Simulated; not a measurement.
# AlN (F-43m) under uniaxial strain along [110]

Aim: how do the optical modes of AlN (F-43m) shift and split under this strain?

Method: DFT LDA, scalar-relativistic, plane waves, PAW; PAW set soft_1.

## Step 1: The structure

The structure is cubic, space group F-43m (No. 216). The conventional cell has a = 4.368 Å, b = 4.368 Å, c = 4.368 Å, α = 90.00°, β = 90.00°, γ = 90.00°. Nearest to N lie 4 Al at 1.89 Å. Al has 4 N at 1.89 Å nearest. Farther neighbours and most contacts between anions are not listed.

## Step 2: Relaxation

Harmonic phonons are second derivatives at a point where the forces vanish, and they are wanted at zero stress, so atoms and cell are relaxed first.

File input.yaml:

```yaml
crystal:
  lattice:
    - [0.0, 2.1839935596, 2.1839935596]
    - [2.1839935596, 0.0, 2.1839935596]
    - [2.1839935596, 2.1839935596, 0.0]
  atoms:
    - { symbol: "N", position: [0.25, 0.25, 0.25] }
    - { symbol: Al, position: [0.0, 0.0, 0.0] }
kpoints:
  mp_grid: { grid: [10, 10, 10] }
hamiltonian:
  xc: lda
  pseudopotentials: { kind: paw, paw: { folder: soft_1 }, xc_functional: pbe }
scf:
  occupations: { method: gaussian, width: 0.02 }
output:
  forces: true
  stress: true
  eigenvalues: true
  write_density: true
  write_potential: true
  elf: true
  volumetric_format: npy
relax:
  adjacent_minimum: "off"
  f_tol: 0.005
  max_steps: 80
  cell: { stress_tol: 0.05 }
```

On the command line:

```bash
$ dft run input.yaml --threads 4 --pin off --max-ram 10240MiB --backend cpu --events-out ev --progress --plain --runs-dir out
```

Numbers of over 12 decimals in the logs are rounded to 6 here.

The log of the run:

```text
Engine: dft, aarch64-unknown-linux-gnu
Pseudopotentials: kind: paw
Pseudopotential: N, paw, valence charge 5, recommended cutoff 420 eV (normal), soft_1/N.paw
Pseudopotential: Al, paw, valence charge 3, recommended cutoff 420 eV (normal), soft_1/Al.paw
Functional definition: SPW92
  exchange = slater_x
  correlation = pw_c
Crystal: 2 atoms, lattice volume = 20.835 Å³
Basis set: ecut = 420 eV, 411 PW (Γ)
Bands: 8, of which v1, the nominal top of the filled ones, is band 4 counted from 1 (3 counted from 0)
Symmetry: 24 space group operations
Space group: F-43m (ITA 216), of the structure as read, at distance tolerance 2.8e-5 Å
k-points: 47 of 1000 (time reversal used)
Non-local potential: N, projectors of the file, l = 0: 2, l = 1: 2, l = 2: 1
Non-local potential: Al, projectors of the file, l = 0: 2, l = 1: 2, l = 2: 1
PAW form: soft (Blöchl's): semilocal exchange-correlation on the pseudo side does not see the compensation charge
PAW frozen core: N, regenerated for the run's functional, and the local potential with it (the file was generated under x = pbe(κ = 0.804, μ = 0.219515), c = pbe(β = 0.066725))
PAW frozen core: Al, regenerated for the run's functional, and the local potential with it (the file was generated under x = pbe(κ = 0.804, μ = 0.219515), c = pbe(β = 0.066725))
PAW one-centre angular grid: N, 110 points (default); XC on 64 Gauss nodes
PAW one-centre angular grid: Al, 110 points (default); XC on 64 Gauss nodes
Initial density: superposition of atomic densities (chi_scale 0.1, normalization cell, long waves kept (reshape's long-wave potential 0.00 eV rms))
Initial wavefunctions: pseudopotential atomic-orbital guess
Functional: x = slater, c = lda
SCF iter   1: F=—  HF=-891.283016 eV  |F-HF|=—  |Δ(HF+E_count)|=         —  Δρ=1.34e-1  dr2=4.56e0  ethr=3.10e-3  ⟨swp⟩=4.6  Hψ=2749  notcnv=0
preconditioner: auto → none  [insulator: Δε(μ)=5.576 eV  Ē_g=16.419 eV  σ=0.020 eV  W_gap=1.00  n_scr=0 (ndim 8)  ℏωp=23.0 eV  f_vac=0.000  D(μ)=0.00/eV (n_scr^D=0)  ε∞_Penn≈3.0]
SCF iter   2: F=—  HF=-890.059087 eV  |F-HF|=—  |Δ(HF+E_count)|=    1.22e0  Δρ=7.75e-2  dr2=7.73e-1  ethr=3.10e-3  ⟨swp⟩=3.0  Hψ=1257  notcnv=0
SCF iter   3: F=—  HF=-889.827002 eV  |F-HF|=—  |Δ(HF+E_count)|=   2.32e-1  Δρ=2.20e-2  dr2=5.21e-2  ethr=3.10e-3  ⟨swp⟩=2.4  Hψ=907  notcnv=0
SCF iter   4: F=—  HF=-889.807047 eV  |F-HF|=—  |Δ(HF+E_count)|=   2.00e-2  Δρ=1.00e-3  dr2=7.65e-5  ethr=6.51e-4  ⟨swp⟩=2.0  Hψ=619  notcnv=0
SCF iter   5: F=—  HF=-889.807007 eV  |F-HF|=—  |Δ(HF+E_count)|=   4.02e-5  Δρ=2.82e-4  dr2=5.58e-6  ethr=9.56e-7  ⟨swp⟩=2.0  Hψ=556  notcnv=0
SCF iter   6: F=-889.807003 eV  HF=-889.807003 eV  |F-HF|=3.82e-8  |Δ(HF+E_count)|=   3.43e-6  Δρ=2.78e-5  dr2=7.66e-8  ethr=1.25e-9  ⟨swp⟩=5.2  Hψ=1925  notcnv=0
SCF 1 converged in 6 iterations: F = -889.807003 eV  dr2 = 7.66e-8
  greatest PAW one-centre occupation: 0.782 electrons in one spin orbital (limit 2), on the N atom at site 0 (counted from 0), in its partial waves of l = 0
relax step   1: F+E_penalty+E_count = -889.80700307 eV  Δ(F+E_penalty+E_count) = +0.000e0 eV  max|allowed force component| = 2.313e-16 eV/Å  Δτ_max = 0.0000 Å  P = -3.622 GPa  Ω = 20.835 Å³  (6 SCF iters, dr2 threshold 1.00e-7 eV, accepted)
Crystal: 2 atoms, lattice volume = 20.652 Å³
Initial density: handed on by an earlier stage of this run
Initial wavefunctions: those handed on with the density
iter 1 solved again at ethr=1.27e-5 eV; its pass at ethr=3.10e-3 eV (dr2=1.01e-3 eV) is discarded
SCF iter   1: F=—  HF=-889.810876 eV  |F-HF|=—  |Δ(HF+E_count)|=         —  Δρ=2.08e-3  dr2=1.02e-3  ethr=1.27e-5  ⟨swp⟩=1.0  Hψ=3045  notcnv=0
preconditioner: auto → none  [insulator: Δε(μ)=3.278 eV  Ē_g=15.313 eV  σ=0.020 eV  W_gap=1.00  n_scr=0 (ndim 8)  ℏωp=23.1 eV  f_vac=0.000  D(μ)=0.00/eV (n_scr^D=0)  ε∞_Penn≈3.3]
SCF iter   2: F=—  HF=-889.810605 eV  |F-HF|=—  |Δ(HF+E_count)|=   2.70e-4  Δρ=1.03e-3  dr2=1.56e-4  ethr=1.27e-5  ⟨swp⟩=2.2  Hψ=708  notcnv=0
SCF iter   3: F=—  HF=-889.810553 eV  |F-HF|=—  |Δ(HF+E_count)|=   5.20e-5  Δρ=1.91e-4  dr2=5.20e-6  ethr=1.96e-6  ⟨swp⟩=2.5  Hψ=541  notcnv=0
SCF iter   4: F=-889.810550 eV  HF=-889.810550 eV  |F-HF|=4.84e-9  |Δ(HF+E_count)|=   3.66e-6  Δρ=1.30e-5  dr2=1.68e-8  ethr=2.50e-9  ⟨swp⟩=5.3  Hψ=1956  notcnv=0
SCF 2 converged in 4 iterations: F = -889.810550 eV  dr2 = 1.68e-8
relax step   2: F+E_penalty+E_count = -889.81054970 eV  Δ(F+E_penalty+E_count) = -3.547e-3 eV  max|allowed force component| = 1.411e-16 eV/Å  Δτ_max = 0.0000 Å  P = -1.825 GPa  Ω = 20.652 Å³  energy of the carried Pulay correction = +4.296e-4 eV  (4 SCF iters, dr2 threshold 2.00e-7 eV, accepted)
Crystal: 2 atoms, lattice volume = 20.469 Å³
iter 1 solved again at ethr=1.31e-5 eV; its pass at ethr=3.10e-3 eV (dr2=1.05e-3 eV) is discarded
SCF iter   1: F=—  HF=-889.812339 eV  |F-HF|=—  |Δ(HF+E_count)|=         —  Δρ=2.13e-3  dr2=1.06e-3  ethr=1.31e-5  ⟨swp⟩=1.0  Hψ=3044  notcnv=0
preconditioner: auto → none  [insulator: Δε(μ)=3.282 eV  Ē_g=15.400 eV  σ=0.020 eV  W_gap=1.00  n_scr=0 (ndim 8)  ℏωp=23.2 eV  f_vac=0.000  D(μ)=0.00/eV (n_scr^D=0)  ε∞_Penn≈3.3]
SCF iter   2: F=—  HF=-889.812058 eV  |F-HF|=—  |Δ(HF+E_count)|=   2.81e-4  Δρ=1.03e-3  dr2=1.57e-4  ethr=1.31e-5  ⟨swp⟩=2.2  Hψ=709  notcnv=0
SCF iter   3: F=—  HF=-889.812006 eV  |F-HF|=—  |Δ(HF+E_count)|=   5.15e-5  Δρ=1.91e-4  dr2=5.13e-6  ethr=1.96e-6  ⟨swp⟩=2.5  Hψ=541  notcnv=0
SCF iter   4: F=-889.812002 eV  HF=-889.812002 eV  |F-HF|=4.49e-9  |Δ(HF+E_count)|=   3.74e-6  Δρ=1.31e-5  dr2=1.67e-8  ethr=2.50e-9  ⟨swp⟩=5.3  Hψ=1960  notcnv=0
SCF 3 converged in 4 iterations: F = -889.812002 eV  dr2 = 1.67e-8
  greatest PAW one-centre occupation: 0.783 electrons in one spin orbital (limit 2), on the N atom at site 0 (counted from 0), in its partial waves of l = 0
relax step   3: F+E_penalty+E_count = -889.81200247 eV  Δ(F+E_penalty+E_count) = -1.453e-3 eV  max|allowed force component| = 1.342e-16 eV/Å  Δτ_max = 0.0000 Å  P = +0.046 GPa  Ω = 20.469 Å³  energy of the carried Pulay correction = +8.618e-4 eV  (4 SCF iters, dr2 threshold 2.00e-7 eV, accepted)
Initial wavefunctions: pseudopotential atomic-orbital guess (no wavefunctions were taken with the density)
iter 1 solved again at ethr=5.11e-8 eV; its pass at ethr=3.10e-3 eV (dr2=4.09e-6 eV) is discarded
SCF iter   1: F=—  HF=-889.811238 eV  |F-HF|=—  |Δ(HF+E_count)|=         —  Δρ=9.01e-5  dr2=2.61e-7  ethr=5.11e-8  ⟨swp⟩=2.8  Hψ=3879  notcnv=0
preconditioner: auto → none  [insulator: Δε(μ)=3.249 eV  Ē_g=15.384 eV  σ=0.020 eV  W_gap=1.00  n_scr=0 (ndim 8)  ℏωp=23.2 eV  f_vac=0.000  D(μ)=0.00/eV (n_scr^D=0)  ε∞_Penn≈3.3]
SCF iter   2: F=—  HF=-889.811238 eV  |F-HF|=—  |Δ(HF+E_count)|=   7.38e-7  Δρ=4.23e-5  dr2=7.38e-8  ethr=3.27e-9  ⟨swp⟩=2.6  Hψ=544  notcnv=0
SCF iter   3: F=—  HF=-889.811238 eV  |F-HF|=—  |Δ(HF+E_count)|=   1.67e-8  Δρ=1.74e-5  dr2=1.33e-8  ethr=9.22e-10  ⟨swp⟩=2.1  Hψ=522  notcnv=0
SCF iter   4: F=—  HF=-889.811238 eV  |F-HF|=—  |Δ(HF+E_count)|=   1.31e-9  Δρ=1.19e-6  dr2=6.41e-11  ethr=1.67e-10  ⟨swp⟩=2.7  Hψ=554  notcnv=0
SCF iter   5: F=-889.811238 eV  HF=-889.811238 eV  |F-HF|=0.00e0  |Δ(HF+E_count)|=  2.46e-11  Δρ=2.05e-8  dr2=4.12e-14  ethr=1.00e-12  ⟨swp⟩=4.6  Hψ=1172  notcnv=0
SCF 4 converged in 5 iterations: F = -889.811238 eV  dr2 = 4.12e-14
relax step   4: F+E_penalty+E_count = -889.81123831 eV  Δ(F+E_penalty+E_count) = +7.642e-4 eV  max|allowed force component| = 1.365e-16 eV/Å  Δτ_max = 0.0000 Å  P = -0.030 GPa  Ω = 20.469 Å³  stress off target by 3.00e-2 GPa  SCF on the basis re-selected at this cell (its energy is not comparable with the rows above)  (5 SCF iters)
basis re-selected at this cell: Δ(F+E_penalty+E_count) = +7.642e-4 eV, ΔP = -0.076 GPa vs the last step (what re-selecting the basis moved, of the pressure what is left beyond the Pulay correction that the steps carried, after the strain that the cell walked since its last selection, with what the two solves' SCF thresholds leave and, on support functions, any second-order correction that the steps lacked; it is no m [...]
SCF converged after 5 iterations
Free energy (F): -889.811238 eV
Harris-Foulkes:  -889.811238 eV  (|F-HF|=0.00e0)
Internal energy: -889.811238 eV  (E = F + TS)
E sigma→0 (E₀):  -889.811238 eV
Fermi energy:    8.478880 eV
--- Per-component energies (eV) ---
  E_band       = 14.515823
  E_kinetic    = 156.772690
  E_local      = -208.064101  (includes V_loc(G=0)·N_el)
  E_nonlocal   = 46.757489
  E_hartree    = 75.724075
  E_xc         = -98.120220
  E_vxc        = -106.821847  (∫ρ·V_xc dr)
  E_paw        = -564.659863  (= ΣΔE_a)
  E_vpaw       = -25.577448  (= ΣTr[D̂ρ^β])
  E_aug_tail   = 0.000892  (compensation charges beyond the density's cutoff)
  E_ewald      = -298.357962
  E_core_change = 0.135761  (= ΣΔE_core)
  E_smearing   = -0.000000  (= −TS)
  E_closure    = -0.000000  (closes the sum)
  Σ components = -889.811238   (vs F -889.811238, Δ=0.00e0)
--- Forces (eV/Å), atoms counted from 1 ---
  atom   1  N      0.00000000     0.00000000     0.00000000
  atom   2  Al     0.00000000    -0.00000000    -0.00000000
  max |Σ_I F_I| component: 7.86e-17 eV/Å
--- Stress (GPa, compression-positive) ---
       -0.030010       0.000000       0.000000
        0.000000      -0.030010       0.000000
        0.000000       0.000000      -0.030010
  P = ⅓ Tr σ = -0.0300 GPa (-0.300 kbar)
--- Band table (eV; the first three rows and the last of 47) ---
  k-point 0: bands = ["-8.0597", "6.8541", "6.8541", "6.8541", "11.2398", "19.3829", "19.3829", "19.3829"]
  k-point 1: bands = ["-7.9074", "6.0497", "6.8021", "6.8021", "11.8803", "19.0001", "19.5163", "19.5163"]
  k-point 2: bands = ["-7.4729", "4.4316", "6.6725", "6.6725", "12.9745", "18.2132", "19.4350", "19.4350"]
  k-point 46: bands = ["-5.1632", "2.7055", "3.6905", "4.1736", "12.5314", "17.6548", "19.2552", "19.5180"]
--- Relaxed structure (3 steps of the walk, 3 accepted, 1 SCFs on fresh bases) ---
  F+E_penalty+E_count = -889.81123831 eV   max|allowed force component| = 1.365e-16 eV/Å   (the final SCF, on the basis selected at the relaxed cell)
  cell:  # Å, volume = 20.4692 Å³
    - [0, 2.171151, 2.171151]
    - [2.171151, 0, 2.171151]
    - [2.171151, 2.171151, 0]
  atoms:
    - { symbol: N, position: [0.25, 0.25, 0.25] }
    - { symbol: Al, position: [0, 0, 0] }
```

Elapsed: 1.2 s, on 4 threads of Arm Neoverse V2, shared host; peak memory 0.27 GiB.

The steps of the relaxation:

```csv
step,energy less that of the first step (eV),largest force component (eV/Å),pressure (GPa),volume (Å³)
1,0.0000,0.0000,-3.62,20.83
2,-0.0035,0.0000,-1.82,20.65
3,-0.0050,0.0000,0.05,20.47
4*,-0.0042,0.0000,-0.03,20.47
```

Relaxation steps marked * repeat the geometry before them on a plane-wave basis chosen anew for their cell, so energy and pressure can jump there.

Forces are held to the 24 operations that the run works with; a distortion that breaks them can't arise in this run.

| conventional cell, symmetrised | before | after | change |
| --- | --- | --- | --- |
| a (Å) | 4.368 | 4.342 | -0.6 % |
| b (Å) | 4.368 | 4.342 | -0.6 % |
| c (Å) | 4.368 | 4.342 | -0.6 % |
| volume (Å³/atom) | 10.42 | 10.23 | -1.8 % |

The relaxed structure:

```cif
data_structure
_symmetry_space_group_name_H-M 'P 1'
_symmetry_Int_Tables_number 1
_cell_length_a 3.0705
_cell_length_b 3.0705
_cell_length_c 3.0705
_cell_angle_alpha 60.000
_cell_angle_beta 60.000
_cell_angle_gamma 60.000
_cell_volume 20.47
loop_
_atom_site_label
_atom_site_type_symbol
_atom_site_fract_x
_atom_site_fract_y
_atom_site_fract_z
_atom_site_occupancy
N1 N 0.25000 0.25000 0.25000 1
Al2 Al 0.00000 0.00000 0.00000 1
```

Numbers from this step:

```yaml
pressure: -0.03001 GPa
gap_on_the_k_mesh: 3.250 eV
volume_per_atom: 10.23 Å³
```

ELF in the ac plane of a cell with a along [110], b along [-110] and c along [001] of the cube at fractional y = 0.000, with atoms of N and Al within 0.2 Å of it. It is the smooth field of the valence electrons, not physical close to the nuclei.

Ten even steps from '0' (0.03) to '9' (0.86), each cell a mean:
```
03899982006999950
17997996139988993
27962697249833994
15874785137855873
03788862015899851
00378630002577520
00123200000133100
00000000000000000
11000001111000011
11100011111000011
00111110000111100
10356530101566510
```
Columns run along a (6.1 Å), rows up along c (4.3 Å), edges of the conventional cell, whose origin can differ from the input's. Atoms in or near the plane, at fractional coordinates: N at (0.75, 0.75), N at (0.25, 0.75), Al at (0.50, 0.00), Al at (0.00, 0.00).

Electrostatic potential energy in the ac plane of a cell with a along [110], b along [-110] and c along [001] of the cube at fractional y = 0.000, with atoms of N and Al within 0.2 Å of it. With pseudopotentials it is smooth inside the atoms' cores, unlike the true potential.

Values in eV, 7 rows by 16 columns, each cell a mean:
```
  4  -4  -2  -4  -6  -1  -5   1   4  -4  -2  -4  -6  -1  -5   1
  2   4  -7 -35 -38 -20   4   3   2   4  -7 -35 -38 -20   4   3
 11  11   5 -12 -16  -2  10  11  11  11   5 -12 -16  -2  10  11
 12  12  11  10   9  10  11  12  12  12  11  10   9  10  11  12
 10  10  10  10  10  10  10  10  10  10  10  10  10  10  10  10
 -2   0   6   9   9   8   3  -2  -2   0   6   9   9   8   3  -2
  9  -3  -2   8   9   3  -6   5   9  -3  -2   8   9   3  -6   5
```
Columns run along a (6.1 Å; values clipped at the 3rd and 97th percentile), rows up along c (4.3 Å), edges of the conventional cell, whose origin can differ from the input's. Atoms in or near the plane, at fractional coordinates: N at (0.75, 0.75), N at (0.25, 0.75), Al at (0.50, 0.00), Al at (0.00, 0.00).

Valence density in the ac plane of a cell with a along [110], b along [-110] and c along [001] of the cube at fractional y = 0.000, with atoms of N and Al within 0.2 Å of it. It is the smooth field of the valence electrons, not physical close to the nuclei.

Ten even steps from '_' (0.1 e/Å³) to '@' (3.5 e/Å³), each cell a mean:
```
____....::....________..::::..____
____::++##++::______..--****--..__
__..--%%@@%%--..____..++@@@@++..__
____::##@@**::______..==%%%%==..__
____..--==::..________::==--..____
________..______________....______
__________________________________
__________________________________
__________________________________
__________________________________
__________________________________
__________________________________
```
Columns run along a (6.1 Å), rows up along c (4.3 Å), edges of the conventional cell, whose origin can differ from the input's. Atoms in or near the plane, at fractional coordinates: N at (0.75, 0.75), N at (0.25, 0.75), Al at (0.50, 0.00), Al at (0.00, 0.00).

In this step the volume went from 10.42 to 10.23 Å³/atom.

## Step 3: Tight relaxation

Phonons need small forces and stress, so the relaxation is finished with tight tolerances on 12×12×12 k points.

File input.yaml:

```yaml
crystal:
  lattice:
    - [0.0, 2.1711512255, 2.1711512255]
    - [2.1711512255, 0.0, 2.1711512255]
    - [2.1711512255, 2.1711512255, 0.0]
  atoms:
    - { symbol: "N", position: [0.25, 0.25, 0.25] }
    - { symbol: Al, position: [0.0, 0.0, 0.0] }
kpoints:
  mp_grid: { grid: [12, 12, 12] }
hamiltonian:
  xc: lda
  pseudopotentials: { kind: paw, paw: { folder: soft_1 }, xc_functional: pbe }
scf:
  occupations: { method: fixed }
output:
  forces: true
  stress: true
  eigenvalues: true
relax:
  adjacent_minimum: "off"
  f_tol: 0.001
  max_steps: 60
  cell: { stress_tol: 0.01 }
```

The log of the run:

```text
[...]
Crystal: 2 atoms, lattice volume = 20.469 Å³
Basis set: ecut = 420 eV, 411 PW (Γ)
Bands: 8, of which v1, the nominal top of the filled ones, is band 4 counted from 1 (3 counted from 0)
Symmetry: 24 space group operations
[...]
k-points: 72 of 1728 (time reversal used)
[...]
P = ⅓ Tr σ = 0.0009 GPa (0.009 kbar)
--- Band table (eV; the first three rows and the last of 72) ---
[...]
--- Relaxed structure (3 steps of the walk, 3 accepted, 1 SCFs on fresh bases) ---
[...]
cell:  # Å, volume = 20.4662 Å³
    - [0, 2.171045, 2.171045]
    - [2.171045, 0, 2.171045]
    - [2.171045, 2.171045, 0]
  atoms:
    - { symbol: N, position: [0.250000, 0.250000, 0.250000] }
    - { symbol: Al, position: [0, 0, 0] }
[key lines of the parts left out:]
SCF converged after 4 iterations
Free energy (F): -889.811233 eV
Fermi energy:    6.855613 eV
```

It took 1.5 s on 4 threads; peak memory 0.28 GiB; 5.1 s of CPU time.

Little changed from the start: no atom moved by 0.005 Å and no cell edge by 0.1 %.

This step gave:

```
pressure : 8.81e-4 GPa
```

The forces vanish by symmetry and the pressure is 0.001 GPa, within the tolerances set. The cell now holds 10.23 Å³/atom.

(Continued in part 2 of 3.)

[Logs are printed without paths, hosts, clocks, repeated set-up lines and the standing remarks that a program may print on its own settings, such as how far it seeks lower states.]

[Hosts, paths, dates, database ids (printed as entryN), source tags and the programs' standing remarks are cut or masked in the printed files.]
